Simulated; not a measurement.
## GaN: what the settings do to the optical spectrum

Aim: to see which settings the spectrum of GaN depends on, and what each costs. The cell comes from an older database entry, whose edges can differ from later determinations, mostly by under a per cent.

Method: DFT, PBE, plane-wave PAW, default files, scalar-relativistic, independent-particle optical response without local fields.

The database entry behind the starting cell differs from later determinations by our own check (about 0.3 % short, ideal inner coordinate), so it need not match the best structure at ambient conditions.

**1. Starting point**

It takes space group P6_3mc (No. 186, hexagonal). Conventional cell: a = 3.180 Å, b = 3.180 Å, c = 5.166 Å, α = 90.00°, β = 90.00°, γ = 120.00°. Nearest to Ga lie 4 N at 1.94 to 1.95 Å. Nearest to N lie 4 Ga at 1.94 to 1.95 Å. Farther neighbours and most contacts between anions are not listed.

**2. Spectrum**

The spectrum is a sum over vertical transitions between filled and empty bands at the fixed density, so many empty bands are needed.

Input file input.yaml:

```yaml
crystal:
  lattice:
    - [3.18, 0.0, 0.0]
    - [-1.59, 2.753960784, 0.0]
    - [0.0, 0.0, 5.166]
  atoms:
    - { symbol: Ga, position: [0.6666666667, 0.3333333333, 0.5] }
    - { symbol: Ga, position: [0.3333333333, 0.6666666667, 0.0] }
    - { symbol: "N", position: [0.6666666667, 0.3333333333, 0.875] }
    - { symbol: "N", position: [0.3333333333, 0.6666666667, 0.375] }
kpoints:
  mp_grid: { grid: [8, 8, 5] }
scf:
  occupations: { method: fixed }
hamiltonian:
  xc: pbe
  pseudopotentials: { kind: paw }
output:
  optics:
    e_range: [0, 20]
    de: 0.05
    sigma: 0.1
    nscf_kmesh: { grid: [9, 9, 5] }
    bands: { spectra_wanted_up_to: 20 }
```

The run is started by

```sh
> dft run input.yaml --threads 4 --pin off --max-ram 8192MiB --backend cpu --events-out ev --progress --plain --runs-dir out
```

Numbers of over 12 decimals in the logs are rounded to 6 here.

What it wrote:

```text
[...]
Crystal: 4 atoms, lattice volume = 45.242 Å³
Basis set: ecut = 420 eV, 881 PW (Γ)
Bands: 22, of which v1, the nominal top of the filled ones, is band 18 counted from 1 (17 counted from 0)
[...]
Space group: P63mc (ITA 186), of the structure as read, at distance tolerance 3.6e-5 Å
k-points: 30 of 320 (time reversal used)
[...]
preconditioner: auto → Resta (q_TF=auto, 2.626 Å⁻¹)  ε∞=5.0  [insulator: Δε(μ)=1.958 eV  Ē_g=16.647 eV  n_scr=22 (ndim 8)  ℏωp=33.1 eV  f_vac=0.008  ε∞_Penn≈5.0]
[...]
SCF 1 converged in 9 iterations: F = -8335.795994 eV  dr2 = 2.39e-12
[...]
SCF converged after 9 iterations
Free energy (F): -8335.795994 eV
[...]
Fermi energy:    9.852163 eV
[...]
(head of the table of spectra)
# eps_inf(xx yy zz) = 5.879395 5.879395 5.996837
# eps_inf_bands = all
# eps_inf_summed_bands(xx yy zz) = 5.783925 5.783925 5.901708
# eps_inf_completed(xx yy zz) = 5.879395 5.879395 5.996837
# k_sum = mesh_cells
# eps2_relative_error = 0.0007
# eps_inf_relative_error = 0.0038
# f_sum_n_eff(xx yy zz) = 16.007196 16.007196 16.027257 of n_electrons = 36.000000
# f_sum_n_eff_momentum_only(xx yy zz) = 14.750957 14.750957 14.723039
# n_bands = 44
# n_bands_set_by = photon_energy
# valid_up_to_ev = 32.296259
# evaluated_top_ev = 52.050000
# all_electron_strengths = true
# band_completion = completed
# lanczos_steps = 7
# wanted_up_to_ev = 20.000000
# change_inside_cells = 0.0009 (estimated)
```

Run time: 26 s. Hardware: 4 threads of Intel Xeon Platinum 8488C (Sapphire Rapids), shared host; peak memory 0.81 GiB; 1.7 min of CPU time.

Read-outs, printed or worked out from the files:

```
electronic dielectric constant ε∞, mean over x, y and z (by symmetry where fewer were run)                                                          : 5.919
absorption onset, first axis (α over 10⁴ cm⁻¹, or the direct gap if that lies higher)                                                               : 1.985 eV
main peak of Im epsilon, first axis                                                                                                                 : 7.874 eV
photocurrent from vertical transitions in a film 500 nm thick on a perfect mirror (two passes), AM1.5G, no front reflection, all carriers collected : 14.52 mA/cm²
least direct gap on the mesh                                                                                                                        : 1.964 eV
bands summed                                                                                                                                        : 44
spectra valid up to                                                                                                                                 : 32.30 eV
program's estimate of the k-sum error in Im epsilon                                                                                                 : 0.07 %
electrons in the f-sum                                                                                                                              : 16.01
```

The Im ε has structure finer than the step of the table below, so its rows give means over 0.5 eV, whole bins alone (the curve runs from 0 to 20 eV). Peaks (eV: height): E ∥ x or y 6.60: 8.32, 7.85: 9.02, 9.05: 7.44, 11.00: 7.56; E ∥ z 5.85: 9.69, 7.85: 8.80, 9.75: 6.80, 10.75: 11.1, 11.50: 9.20.

The Im ε by photon energy; means over each step:

```
photon energy (eV)  E ∥ x or y  E ∥ z
               1.5      1.6e-5      0
               2.0       0.358  0.279
               2.5        1.07   1.10
               3.0        1.28   1.40
               3.5        1.40   1.57
               4.0        1.52   1.73
               4.5        1.71   1.94
               5.0        2.20   2.33
               5.5        4.80   4.21
               6.0        6.02   9.14
               6.5        7.35   7.80
               7.0        6.63   7.11
               7.5        6.59   7.11
               8.0        8.59   7.43
               8.5        5.65   4.04
               9.0        6.71   3.85
               9.5        6.32   5.57
              10.0        4.97   4.77
              10.5        4.60   6.46
              11.0        6.97   8.57
              11.5        6.84   8.40
              12.0        5.08   4.40
              12.5        3.38   2.57
              13.0        2.26   1.93
              13.5        1.97   1.76
              14.0        1.86   1.65
              14.5        1.52   1.60
              15.0        1.21   1.58
              15.5        1.04   1.21
              16.0       0.840  0.937
              16.5       0.750  0.721
              17.0       0.907  0.680
              17.5       0.701  0.566
              18.0       0.715  0.657
              18.5       0.687  0.630
              19.0       0.638  0.595
              19.5       0.548  0.581
```

**3. Spin-orbit coupling**

Spin-orbit coupling splits p, d and f bands, most on heavy atoms, and doubles the states to solve for.

This step: DFT, PBE, plane-wave PAW, default files, with spin-orbit coupling, independent-particle optical response without local fields.

input.yaml, as its differences from that of step 2:

```diff
@@ -16,3 +16,6 @@
   xc: pbe
-  pseudopotentials: { kind: paw }
+  pseudopotentials: { kind: paw_fr }
+magnetization:
+  noncollinear: true
+  spin_orbit: true
 output:
```

What it wrote:

```text
[...]
Crystal: 4 atoms, lattice volume = 45.242 Å³
Basis set: ecut = 420 eV, 881 PW (Γ)
Bands: 44, of which v1, the nominal top of the filled ones, is band 36 counted from 1 (35 counted from 0)
[...]
k-points: 30 of 320 (time reversal used)
[...]
SCF 1 converged in 11 iterations: F = -8335.957259 eV  dr2 = 5.31e-12
[...]
SCF converged after 11 iterations
Magnetization: |M| = 0.0000 μB,  M = (+0.0000, +0.0000, +0.0000) μB
[...]
Free energy (F): -8335.957259 eV
[...]
Fermi energy:    9.854952 eV
[...]
(head of the table of spectra)
# eps_inf(xx yy zz) = 5.879598 5.879598 5.996948
# eps_inf_bands = all
# eps_inf_summed_bands(xx yy zz) = 5.781007 5.781007 5.899204
# eps_inf_completed(xx yy zz) = 5.879598 5.879598 5.996948
# k_sum = mesh_cells
# eps2_relative_error = 0.0006
# eps_inf_relative_error = 0.0038
# f_sum_n_eff(xx yy zz) = 15.822845 15.822845 15.866063 of n_electrons = 36.000000
# f_sum_n_eff_momentum_only(xx yy zz) = 14.652690 14.652690 14.633702
# n_bands = 86
# n_bands_set_by = photon_energy
# valid_up_to_ev = 30.852522
# evaluated_top_ev = 51.300000
# all_electron_strengths = true
# band_completion = completed
# lanczos_steps = 7
# wanted_up_to_ev = 20.000000
# change_inside_cells = 0.0011 (estimated)
```

The job ended after 3 min (4 threads; peak memory 1.7 GiB).

This step gave:

* main peak of Im epsilon, first axis: 7.876 eV
* photocurrent from vertical transitions in a film 500 nm thick on a perfect mirror (two passes), AM1.5G, no front reflection, all carriers collected: 14.56 mA/cm²
* least direct gap on the mesh: 1.961 eV
* bands summed: 86
* spectra valid up to: 30.85 eV
* program's estimate of the k-sum error in Im epsilon: 0.06 %
* electrons in the f-sum: 15.82

The Im ε, E ∥ x or y has structure finer than the step of the table below, so its rows give means over 0.5 eV, whole bins alone (the curve runs from 0 to 20 eV). Peaks (eV: height): base run 6.60: 8.32, 7.85: 9.02, 9.05: 7.44, 11.00: 7.56; spin-orbit coupling 6.60: 8.32, 7.90: 9.02, 9.05: 7.42, 11.30: 7.24.

The runs together, line E ∥ x or y. Im ε, E ∥ x or y against photon energy; means over each step:

```
photon energy (eV)  base run  spin-orbit coupling
               1.5    1.6e-5               1.6e-5
               2.0     0.358                0.357
               2.5      1.07                 1.07
               3.0      1.28                 1.28
               3.5      1.40                 1.40
               4.0      1.52                 1.52
               4.5      1.71                 1.71
               5.0      2.20                 2.20
               5.5      4.80                 4.80
               6.0      6.02                 6.02
               6.5      7.35                 7.35
               7.0      6.63                 6.63
               7.5      6.59                 6.59
               8.0      8.59                 8.59
               8.5      5.65                 5.66
               9.0      6.71                 6.71
               9.5      6.32                 6.32
              10.0      4.97                 4.97
              10.5      4.60                 4.63
              11.0      6.97                 6.92
              11.5      6.84                 6.81
              12.0      5.08                 5.09
              12.5      3.38                 3.38
              13.0      2.26                 2.27
              13.5      1.97                 1.97
              14.0      1.86                 1.86
              14.5      1.52                 1.52
              15.0      1.21                 1.21
              15.5      1.04                 1.04
              16.0     0.840                0.841
              16.5     0.750                0.753
              17.0     0.907                0.909
              17.5     0.701                0.717
              18.0     0.715                0.697
              18.5     0.687                0.687
              19.0     0.638                0.632
              19.5     0.548                0.551
```

ε∞ stays at 5.92, the least direct gap stays at 1.96 eV, the onset stays at 1.99 eV and the main peak hardly moves (7.874 to 7.876 eV), at 6.9 times the base run's time.

**4. Results**

```json
{
 "electronic dielectric constant ε∞, mean over x, y and z (by symmetry where fewer were run) (independent particles)": "5.92",
 "absorption onset, first axis (α over 10⁴ cm⁻¹, or the direct gap if that lies higher)": "1.99 eV",
 "main peak of Im epsilon, first axis": "7.87 eV",
 "photocurrent from vertical transitions in a film 500 nm thick on a perfect mirror (two passes), AM1.5G, no front reflection, all carriers collected": "14.5 mA/cm²"
}
```

What this shows: ε∞ changes by under 1 % in “spin-orbit coupling”. The absorption coefficient passes 10⁴ cm⁻¹ at 1.99 eV, inside the visible range. Excitons and phonon-assisted transitions are missing, and so are local fields; PBE gaps are as a rule too small, which pulls the onset down and ε∞ up. In the base run ε includes the program's bounded estimate of what the bands above those summed add.

[Logs are printed without paths, hosts, clocks, repeated set-up lines and the standing remarks that a program may print on its own settings, such as how far it seeks lower states.]

[Hosts, paths, dates, database ids (printed as entryN), source tags and the programs' standing remarks are cut or masked in the printed files.]
